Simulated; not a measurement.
# Charge state +2 of Nb_Al in AlN (F-43m), part 2 of 2

How does the lattice of AlN (F-43m) respond to Nb_Al at charge +2, and which states lie at the filling edge? The model is a cell of 54 host atoms with 1 Al taken out and 1 Nb put in.

Plane-wave PAW DFT, r2SCAN; relaxation and single points of a defect supercell at fixed charge in a uniform background.

So far: The starting structure; Geometry, r2SCAN.

### 3. Levels and charges at this geometry

Level of this step: plane-wave PAW DFT, r2SCAN; single point of a charged defect supercell on the structure relaxed with r2SCAN; PAW set soft_1.

The relaxed structure is kept and the sampling changed to a 2×2×2 shifted mesh. This run also reports how far each state near the gap is spread.

The sampling is now a 2×2×2 shifted mesh.

qp2.point/input.yaml

```yaml
crystal:
  checkpoint: "../qp2.relax.run"
  host: checkpoint
total_charge: 2
basis:
  ecutwfc: 500
  xc_grid: 2
hamiltonian:
  xc: r2scan
  pseudopotentials: { kind: paw, paw: { folder: soft_1 } }
kpoints:
  mp_grid: { grid: [2, 2, 2], shift: [0.5, 0.5, 0.5] }
scf:
  occupations: { method: fermi_dirac, width: 0.01 }
  max_iter: 80
output:
  forces: true
  eigenvalues: true
  charged_corrections:
    epsilon: 4.64
    static_epsilon: 8.51
    defect_position: [0.333333, 0.666667, 0.666667]
  eigenstates: { localisation: true }
  populations: true
checkpoint:
  read: "../qp2.relax.run"
  write: "../qp2.point.run"
  compress: false
  write_wavefunctions: false
  write_every: 100000
```

Command:

```sh
dft run input.yaml --threads 4 --pin off --max-ram 7536MiB --backend cpu --events-out ev --progress --plain --runs-dir out
```

Numbers of over 12 decimals in the logs are rounded to 6 here.

What it wrote:

```text
[...]
crystal.checkpoint: the structure is that of <dir>, a `relax` run, at its step 7: its result, under r2scan at a charge of 2 e; 54 atoms read, 0 with a starting moment; crystal.structure_sha256 for this input is
[...]
Crystal: 54 atoms, lattice volume = 563.102 Å³
Basis set: ecut = 500 eV, 14331 PW (Γ), exchange–correlation on 144×144×144 points (8 copies of the dense FFT grid, shifted against one another)
Bands: 166, of which v1, the nominal top of the filled ones, is band 112 counted from 1 (111 counted from 0)
Symmetry: 1 space group operations
[...]
k-points: 4 of 8 (time reversal used)
[...]
Stability of the state it starts from, as read at its close in the unpolarized treatment: not read negative (Ritz values of 1 − χ₀K, real part plus size of imaginary part, from 1.1 to 1.5, by its mixing steps under no symmetry)
[...]
SCF iter   8: F=-29107.691491 eV  HF=-29107.691491 eV  |F-HF|=1.32e-9  |Δ(HF+E_count)|=   2.57e-8  Δρ=1.57e-6  dr2=8.28e-9  dr2_τ=9.43e-10  ethr=4.46e-11  ⟨swp⟩=11.2  Hψ=2515  notcnv=0
SCF 1 converged in 8 iterations: F = -29107.691491 eV  dr2 = 8.28e-9
[...]
SCF converged after 8 iterations
Free energy (F): -29107.691491 eV
[...]
Internal energy: -29107.691491 eV  (E = F + TS)
E sigma→0 (E₀):  -29107.691491 eV
Fermi energy:    8.838337 eV
[...]
--- Forces (eV/Å), atoms counted from 1 ---
  atom   1  Al     0.03972878     0.04136542     0.04276084
  atom   2  N     -0.04171070    -0.04120533    -0.04121466
  [... 2 atoms left out ...]
  atom   5  Al     0.04136268     0.02566417     0.01156486
  [... 12 atoms left out ...]
  atom  18  N     -0.11961841    -0.06908364    -0.06869378
  [... 2 atoms left out ...]
  atom  21  Al     0.00966646     0.02757876     0.04008180
  [... 1 atom left out ...]
  atom  23  Al     0.02837767     0.03407926     0.02913317
  [... 6 atoms left out ...]
  atom  30  N     -0.07113915    -0.11791748    -0.07082324
  atom  31  Al     0.03056219     0.02861510     0.03251518
  [... 2 atoms left out ...]
  atom  34  N     -0.07162780    -0.07304458    -0.11674558
  atom  35  Nb     0.14382021     0.14279351     0.14054285
  atom  36  N      0.00816838     0.00364714     0.00594584
  [... 16 atoms left out ...]
  atom  53  Al     0.03261619     0.02985509     0.02923407
  [... 1 atom left out ...]
  max |Σ_I F_I| component: 3.80e-2 eV/Å
--- Charged-cell corrections in eV (Makov–Payne, q = +2.000 e, ε = 4.640 of the electrons, 8.510 with the ions) ---
[...]
E_corr1          = +2.170906  (monopole, q²α_M/2εL)
  F Makov-Payne    = n/a  (the rows are of the electrons' constant alone; dft place-levels tells what screens the charge)
[...]
--- Band table (eV) ---
[...]
[... further k-points left out ...]
--- Löwdin populations: 54 sites ---
  site symbol       q [e]
     0     Al      1.8664
     1      N      6.0331
  [... 2 atoms left out ...]
     4     Al      1.8751
  [... 12 atoms left out ...]
    17      N      5.8317
  [... 2 atoms left out ...]
    20     Al      1.8751
  [... 1 atom left out ...]
    22     Al      1.8740
  [... 6 atoms left out ...]
    29      N      5.8316
    30     Al      1.8740
  [... 2 atoms left out ...]
    33      N      5.8315
    34     Nb     11.6264
    35      N      5.8312
  [... 16 atoms left out ...]
    52     Al      1.8740
  [... 1 atom left out ...]
  spilling = 0.007458 (of n_electrons = 224.000000)
```

Wall time 47 s (4 threads of Arm Neoverse V1, shared host); peak memory 2.6 GiB; 3 min of CPU time.

Under r2SCAN at a 2×2×2 shifted mesh the largest force component on this structure is 0.14 eV/Å, so it isn't at rest in these settings.

From eigenstates.tsv, first k-point; energies on the run's zero. The participation number counts the atoms that a state is spread over, of 54; bands count from 0.

```tsv
spin	band	energy (eV)	occupation	participation	largest share on	share
both	106	6.724	2.00	24.2	N10	0.09
both	107	6.737	2.00	26.8	N2	0.06
both	108	6.828	2.00	29.1	N38	0.06
both	109	6.828	2.00	29.1	N38	0.06
both	110	7.073	2.00	24.3	N2	0.08
both	111	7.073	2.00	24.3	N40	0.08
both	112	10.603	0.00	3.0	Nb35	0.56
both	113	10.604	0.00	3.0	Nb35	0.56
both	114	11.404	0.00	8.8	Nb35	0.30
both	115	11.606	0.00	8.4	Nb35	0.31
both	116	11.606	0.00	8.4	Nb35	0.31
```

Under r2SCAN at the first k-point of a 2×2×2 shifted mesh, the highest filled state is spread over 24 of 54 atoms, and the lowest empty one, 3.53 eV above it, is spread over 3 of 54 atoms.

Löwdin populations of the atoms near the centre, and their excess over far atoms of the same element, which can also hold differences between inequivalent host sites (the log counts sites from 0):

```tsv
atom	distance from the centre (Å)	electrons	excess
Nb35	0.03	11.626	-
N36	1.91	5.831	-0.203
N18	1.94	5.832	-0.202
N34	1.94	5.832	-0.202
N30	1.95	5.832	-0.202
Al23	3.13	1.874	0.008
Al31	3.14	1.874	0.008
Al53	3.14	1.874	0.008
```

From the caveats of place-levels on the r2SCAN run of this state at a 2×2×2 shifted mesh, each cut to its opening words:

- charge +2: it parts from the run at its places by a charge that spreads by about 1.8 Å along one vector (1.3 Å or more is wide), by its potential at epsilon 4.64, taken [...]
- charge +2: its alignment with the host at atomic sites is doubtful: the mean over the far sites moves by -0.1269 eV from their farther parts to their nearer, more than [...]

### 4. Summary of results

| Item | Value |
| --- | --- |
| charge | +2 |
| total moment | none, the run has no spin polarisation |
| energy gained in the first finished relaxation of this state as set up | 2.55 eV, from the randomly displaced start |
| largest displacement from the ideal sites | 0.07 Å |
| neighbours of Nb35 | N 1.93, N 1.93, N 1.94, N 1.94, Al 3.14, Al 3.14, Al 3.14, Al 3.15, Al 3.15, Al 3.15, Al 3.15, Al 3.15, Al 3.15, Al 3.16 Å |
| move of Nb35 off its site | 0.02 Å |
| highest filled state at the first k-point | spread over 24 of 54 atoms |
| lowest empty state at the first k-point | 3.53 eV above it, spread over 3 of 54 atoms |

In words: At charge +2 the cell relaxes by 2.55 eV from its start (a figure that depends in part on that start) in its first finished relaxation; after the last one (r2SCAN) atoms stand up to 0.07 Å from the ideal sites; at the first k-point the highest filled state is spread over 24 of 54 atoms and the lowest empty one lies 3.53 eV above it. place-levels (r2SCAN) holds charge +2 at 0 μB, and puts (+2/+1) at 2.54 eV above the valence top, with a gap of 3.92 eV. The energy fell by 2.553 eV from the randomly displaced start; against the sites as typed, Al33 ends farthest off, by 0.07 Å, once the mean shift is taken out. Against a neutral run at the same places, place-levels reads the difference in charge as wide (1.77 Å where it is widest against the cell, wide from 1.31 Å); the carrier so read can be that of either run. Keep in mind: r2SCAN makes the gap too small and tends to spread out bound carriers; force components of up to 0.14 eV/Å remain in a run at the final settings.

[Logs are printed without paths, hosts, clocks, repeated set-up lines and the standing remarks that a program may print on its own settings, such as how far it seeks lower states.]

[Hosts, paths, dates, database ids (printed as entryN), source tags and the programs' standing remarks are cut or masked in the printed files.]

[A defect's name tells the site on which it was built; relaxed atoms can leave that site.]

[For some hosts the program warned that the k-mesh of the response run may be too coarse for force constants and the static dielectric constant; such warnings are not shown here.]
